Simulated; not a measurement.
## One crystal, many levels of theory: ZrSe3 (P2_1/m)

Wanted: a ladder of band gaps for ZrSe3 (P2_1/m), cheapest first.

Program: an electronic-structure code. Level of theory: density functionals, hybrids and G0W0, plane waves, PAW. Results are calculated unless marked as measured.

Most raw output is cut from this account.

In doubt: masses and optical values from hybrid runs of this build are listed as unsure (step 8), which bears on the screening that GW takes from such a start.

**1. Starting point**

It takes space group P2_1/m (No. 11, monoclinic). The conventional cell has a = 5.411 Å, b = 3.749 Å, c = 9.444 Å, α = 90.00°, β = 97.48°, γ = 90.00°. Nearest to Zr lie 8 Se at 2.72 to 2.87 Å. Nearest to Se lie 4 Zr at 2.72 to 2.87 Å. Nearest to Se lie 1 Se at 2.34 Å and 2 Zr at 2.73 Å. Nearest to Se lie 1 Se at 2.34 Å and 2 Zr at 2.74 Å. Farther neighbours and most contacts between anions are not listed.

The cell and positions come from the Crystallography Open Database and are kept as given unless a step says otherwise. The default PAW set here is soft_2. Its files were made with PBE.

**2. LDA on the 4×6×4 mesh**

This step: DFT, LDA, plane waves, PAW.

Input file input.yaml:

```yaml
crystal:
  lattice:
    - [5.4109, 0.0, 0.0]
    - [0.0, 3.7488, 0.0]
    - [-1.2294209091, 0.0, 9.3636349901]
  atoms:
    - { symbol: Zr, position: [0.285, 0.25, 0.656] }
    - { symbol: Zr, position: [0.715, 0.75, 0.344] }
    - { symbol: Se, position: [0.762, 0.25, 0.554] }
    - { symbol: Se, position: [0.238, 0.75, 0.446] }
    - { symbol: Se, position: [0.456, 0.25, 0.174] }
    - { symbol: Se, position: [0.544, 0.75, 0.826] }
    - { symbol: Se, position: [0.888, 0.25, 0.169] }
    - { symbol: Se, position: [0.112, 0.75, 0.831] }
kpoints:
  mp_grid: { grid: [4, 6, 4] }
  band_path:
    path:
      - [0.0, 0.0, 0.0]
      - [0.0, 0.5, 0.0]
      - [0.0, 0.5, 0.5]
      - [0.0, 0.0, 0.5]
      - [-0.5, 0.0, 0.5]
      - [-0.5, 0.5, 0.5]
      - [-0.5, 0.5, 0.0]
      - [-0.5, 0.0, 0.0]
      - [-0.1, 0.0, 0.0]
    npoints: 1
hamiltonian:
  xc: lda
scf:
  occupations: { method: fixed }
  n_extra_bands: 6
output:
  eigenvalues: true
  forces: true
  stress: true
```

The run is started by

```bash
> dft run input.yaml --threads 3 --pin off --max-ram 92160MiB --backend cuda --events-out ev --progress --plain --runs-dir out --devices 1 --max-vram 13GiB
```

Elapsed: 12 s, on 1 × NVIDIA H100 80GB HBM3 (shared by 6 runs) with 3 threads of AMD EPYC 7R13 (Zen 3), shared host; peak memory 0.98 GiB.

Numbers from this step:

| Quantity | Value |
| --- | --- |
| pressure | -2.373 GPa |
| gap | 0.2851 eV |
| valence top at | k = (-0.100, 0.000, 0.000) |
| conduction bottom at | k = (-0.500, 0.167, 0.000) |
| least direct gap | 0.5805 eV |

The gap is indirect, with the least direct gap 0.30 eV higher.

**3. r2SCAN on the 4×6×4 mesh**

This step: DFT, r2SCAN, plane waves, PAW.

Edit input.yaml of step 2 so:

```diff
@@ -22,12 +22,14 @@
       - [0.0, 0.0, 0.5]
+      - [0.0, 0.0, 0.0]
       - [-0.5, 0.0, 0.5]
       - [-0.5, 0.5, 0.5]
+      - [0.0, 0.5, 0.0]
       - [-0.5, 0.5, 0.0]
       - [-0.5, 0.0, 0.0]
-      - [-0.1, 0.0, 0.0]
-    npoints: 1
+      - [0.0, 0.0, 0.0]
+    npoints: 10
 hamiltonian:
-  xc: lda
+  xc: r2scan
 scf:
-  occupations: { method: fixed }
+  occupations: { method: fermi_dirac, width: 0.02 }
   n_extra_bands: 6
@@ -37 +39,5 @@
   stress: true
+  write_density: true
+  write_potential: true
+  elf: true
+  volumetric_format: npy
```

The job ended after 28 s (1 × NVIDIA H100 80GB HBM3 (shared by 6 runs) with 3 threads; peak memory 1.5 GiB; 11 s of CPU time).

This step gave:

```
pressure             : 2.375 GPa
filled bands         : 60
gap                  : 0.6335 eV
valence top at       : k = (-0.100, 0.000, 0.000)
conduction bottom at : Y_2
least direct gap     : 0.9285 eV
```

The gap stands +0.35 eV against LDA, and the conduction bottom moves to (-0.500, 0.000, 0.000).

**4. r2SCAN+SOC on the 4×6×4 mesh**

Spin-orbit coupling can split or shift the edges; a non-collinear run measures by how much.

This step: DFT, r2SCAN with spin-orbit coupling, plane waves, PAW.

input.yaml, the sections that differ from step 3:

```yaml
kpoints:
  mp_grid: { grid: [4, 6, 4] }
  band_path:
    path:
      - [0.0, 0.0, 0.0]
      - [0.0, 0.5, 0.0]
      - [0.0, 0.5, 0.5]
      - [0.0, 0.0, 0.5]
      - [-0.5, 0.0, 0.5]
      - [-0.5, 0.5, 0.5]
      - [-0.5, 0.5, 0.0]
      - [-0.5, 0.0, 0.0]
      - [-0.1, 0.0, 0.0]
    npoints: 1
scf:
  occupations: { method: fermi_dirac, width: 0.02 }
  n_extra_bands: 12
magnetization:
  noncollinear: true
  spin_orbit: true
output:
  eigenvalues: true
  forces: true
  stress: true
# crystal, hamiltonian: as in step 3
```

The job ended after 33 s (1 × NVIDIA H100 80GB HBM3 (shared by 6 runs) with 3 threads; peak memory 1.5 GiB; 58 s of CPU time).

This step gave:

* pressure: 2.391 GPa
* gap: 0.5641 eV
* valence top at: Γ
* conduction bottom at: Y_2
* least direct gap: 0.8832 eV

The gap stands −0.07 eV against r2SCAN.

**5. HSE06 on the 4×4×2 mesh**

HSE06 mixes in a quarter of exact exchange at short range. Exchange couples all pairs of k points, which makes a full band path dear, so levels are read on the mesh and at chosen points.

This step: DFT, HSE06, plane waves, PAW.

Edit input.yaml of step 4 so:

```diff
@@ -15,3 +15,3 @@
 kpoints:
-  mp_grid: { grid: [4, 6, 4] }
+  mp_grid: { grid: [4, 4, 2] }
   band_path:
@@ -29,12 +29,11 @@
 hamiltonian:
-  xc: r2scan
+  xc: hse06
 scf:
-  occupations: { method: fermi_dirac, width: 0.02 }
-  n_extra_bands: 12
-magnetization:
-  noncollinear: true
-  spin_orbit: true
+  occupations: { method: fixed }
+  n_extra_bands: 6
 output:
   eigenvalues: true
-  forces: true
-  stress: true
+  write_density: true
+  write_potential: true
+  elf: true
+  volumetric_format: npy
```

It took 50 s on 1 × NVIDIA H100 80GB HBM3 (shared by 6 runs) with 3 threads; peak memory 1.6 GiB.

Numbers from this step:

```
gap                  : 1.056 eV
valence top at       : k = (-0.100, 0.000, 0.000)
conduction bottom at : Y_2
least direct gap     : 1.403 eV
```

The gap stands +0.77 eV against LDA, and the conduction bottom moves to (-0.500, 0.000, 0.000).

**6. PBE0 on the 4×4×2 mesh**

PBE0 differs from HSE06 by long-range exchange, so the pair shows what that tail is worth.

This step: DFT, PBE0, plane waves, PAW.

Edit input.yaml of step 5 so:

```diff
@@ -29,3 +29,3 @@
 hamiltonian:
-  xc: hse06
+  xc: pbe0
 scf:
@@ -35,5 +35 @@
   eigenvalues: true
-  write_density: true
-  write_potential: true
-  elf: true
-  volumetric_format: npy
```

Wall time 49 s (1 × NVIDIA H100 80GB HBM3 (shared by 6 runs) with 3 threads); peak memory 1.6 GiB; 76 s of CPU time.

This step gave:

```
gap                  : 1.722 eV
valence top at       : k = (-0.100, 0.000, 0.000)
conduction bottom at : Y_2
least direct gap     : 2.077 eV
```

The gap stands +1.44 eV against LDA, and the conduction bottom moves to (-0.500, 0.000, 0.000).

**7. G0W0@r2SCAN, 4×4×2 mesh, 955 empty bands, screening to 170 eV**

Now the one-shot GW correction: screening in the RPA, then the self-energy of the levels asked for.

This step: G0W0 on r2SCAN, plane waves, PAW.

Edit input.yaml of step 6 so:

```diff
@@ -16,20 +16,11 @@
   mp_grid: { grid: [4, 4, 2] }
-  band_path:
-    path:
-      - [0.0, 0.0, 0.0]
-      - [0.0, 0.5, 0.0]
-      - [0.0, 0.5, 0.5]
-      - [0.0, 0.0, 0.5]
-      - [-0.5, 0.0, 0.5]
-      - [-0.5, 0.5, 0.5]
-      - [-0.5, 0.5, 0.0]
-      - [-0.5, 0.0, 0.0]
-      - [-0.1, 0.0, 0.0]
-    npoints: 1
 hamiltonian:
-  xc: pbe0
+  xc: r2scan
 scf:
   occupations: { method: fixed }
-  n_extra_bands: 6
-output:
-  eigenvalues: true
+gw:
+  n_empty_bands: 955
+  ecut_chi: 170.0
+  qp_bands: [v2, c2]
+  qp_kpoints: band_edges
+  screening: { model: contour_deformation }
```

Wall time 3 min (1 × NVIDIA H100 80GB HBM3 (shared by 6 runs) with 3 threads); peak memory 5.6 GiB.

This step gave:

```
bands summed                                 : 1015
RPA ε∞ on this mesh (eigenvalues)            : 5.896, 10.88, 11.85
plane waves in the screening matrix          : 941
G0W0 gap on the mesh                         : 1.250 eV
k of the valence top                         : 0, 0, 0
k of the conduction bottom                   : -0.5, 0, 0
starting gap on the mesh                     : 0.6314 eV
least direct G0W0 gap on the computed points : 1.547 eV
```

The gap on the mesh goes from 0.63 eV to 1.25 eV, a correction of +0.62 eV. Between the two edge states, bare exchange in place of the xc potential would open the gap by 5.28 eV, and correlation takes back 4.66 eV.

**8. G0W0@HSE06, 4×4×2 mesh, 444 empty bands, screening to 102 eV**

One-shot GW remembers its start. Another functional's orbitals and levels show by how much. Bands and cutoff are not those of the step before, so part of the change comes from them.

This step: G0W0 on HSE06, plane waves, PAW.

Edit input.yaml of step 7 so:

```diff
@@ -17,3 +17,3 @@
 hamiltonian:
-  xc: r2scan
+  xc: hse06
 scf:
@@ -21,4 +21,4 @@
 gw:
-  n_empty_bands: 955
-  ecut_chi: 170.0
+  n_empty_bands: 444
+  ecut_chi: 102
   qp_bands: [v2, c2]
```

The job ended after 2 min (1 × NVIDIA H100 80GB HBM3 (shared by 6 runs) with 3 threads; peak memory 3 GiB).

This step gave:

```
bands summed                                 : 504
RPA ε∞ on this mesh (eigenvalues)            : 5.335, 9.423, 9.428
plane waves in the screening matrix          : 445
G0W0 gap on the mesh                         : 1.366 eV
k of the valence top                         : 0, 0, 0
k of the conduction bottom                   : -0.5, 0, 0
starting gap on the mesh                     : 1.059 eV
least direct G0W0 gap on the computed points : 1.597 eV
```

Against the run with 4×4×2 mesh, 955 empty bands, screening to 170 eV on r2SCAN, the gap moves by +0.12 eV, while the start moved by +0.43 eV.

**9. G0W0@LDA, 4×4×2 mesh, 444 empty bands, screening to 102 eV**

This step: G0W0 on LDA, plane waves, PAW.

Edit input.yaml of step 8 so:

```diff
@@ -17,3 +17,3 @@
 hamiltonian:
-  xc: hse06
+  xc: lda
 scf:
```

Run time: 50 s. Hardware: 1 × NVIDIA H100 80GB HBM3 (shared by 6 runs) with 3 threads; peak memory 2.4 GiB; 91 s of CPU time.

This step gave:

```
bands summed                                 : 504
RPA ε∞ on this mesh (eigenvalues)            : 7.278, 13.91, 19.17
plane waves in the screening matrix          : 445
G0W0 gap on the mesh                         : 0.8837 eV
k of the valence top                         : 0, 0, 0
k of the conduction bottom                   : -0.5, 0, 0
starting gap on the mesh                     : 0.2912 eV
least direct G0W0 gap on the computed points : 1.208 eV
```

Against the run with 4×4×2 mesh, 444 empty bands, screening to 102 eV on HSE06, the gap moves by −0.48 eV, while the start moved by −0.77 eV.

**10. All levels together**

Times are wall times on 1 × NVIDIA H100 80GB HBM3 (shared by 6 runs) with 3 threads of AMD EPYC 7R13 (Zen 3), shared host. The host was busy with other work, so they are no guide to cost. G0W0 rows are gaps on the mesh, lowered by the amount that the mesh misses the start's edges, a rough step that assumes the same correction there, and left as they are where G0W0 moved an edge. Each GW time includes its own self-consistent start, and the row with a band path holds that path's cost.

```
      level   mesh  empty bands, cutoff  gap (eV)  least direct gap (eV)   time
        LDA  4×6×4                    -      0.29                   0.58   12 s
     r2SCAN  4×6×4                    -      0.63                   0.93   28 s
 r2SCAN+SOC  4×6×4                    -      0.56                   0.88   33 s
      HSE06  4×4×2                    -      1.06                   1.40   50 s
       PBE0  4×4×2                    -      1.72                   2.08   49 s
G0W0@r2SCAN  4×4×2          955, 170 eV      1.25                      -  3 min
 G0W0@HSE06  4×4×2          444, 102 eV      1.36                      -  2 min
   G0W0@LDA  4×4×2          444, 102 eV      0.88                      -   50 s
```

**11. Summary of results**

```json
{"LDA": "0.29 eV", "r2SCAN": "0.63 eV", "r2SCAN+SOC": "0.56 eV", "HSE06": "1.06 eV", "PBE0": "1.72 eV", "G0W0@r2SCAN": "1.25 eV (1015 bands)", "G0W0@HSE06": "1.36 eV (504 bands)", "G0W0@LDA": "0.88 eV (504 bands)", "how G0W0 is read": "gap on the mesh, lowered by the amount that the mesh misses the start's edges, a rough step that assumes the same correction there", "known limits": "not at the basis limit; no spin-orbit coupling; coarse k mesh"}
```

The lowest rung within 0.25 eV of G0W0@r2SCAN is HSE06 (1.06 eV), though that yardstick moves with the start of G0W0. Of the functionals, HSE06 lies nearest G0W0@r2SCAN (−0.19 eV), at 0.28 times its time. The G0W0 values span 0.49 eV over their starting points, which themselves span 0.77 eV. PBE0 lies 0.67 eV above HSE06, from the long-range exchange that HSE06 screens away. Spin-orbit coupling changes the r2SCAN gap by −0.07 eV; only rows marked SOC hold it. The G0W0 rows differ in bands and cutoff, so their differences hold a basis part of either sign. Bands and cutoff are finite, so the gap is not at the basis limit. The miss can reach some tenths of an eV and take either sign; the mesh is an error of its own. The 4×4×2 mesh is coarse for this cell (its supercell is 15 Å along the shortest edge). The RPA ε∞ on it, from the r2SCAN start, is 5.90, 10.88 and 11.85; such meshes misread the long-range screening, most where the gap is narrow.

[Paths, hosts, dates, memory and timing lines, banners, echoed tables and standing remarks are left out of the program output.]

[Logs are printed without paths, hosts, clocks, repeated set-up lines and the standing remarks that a program may print on its own settings, such as how far it seeks lower states.]

[Runs of the session that timed out or met a known fault of the program may be left out.]

[Cells called generated may have been cut or substituted from an entry of the Crystallography Open Database or the Materials Project.]

[Hosts, paths, dates, database ids (printed as entryN), source tags and the programs' standing remarks are cut or masked in the printed files.]
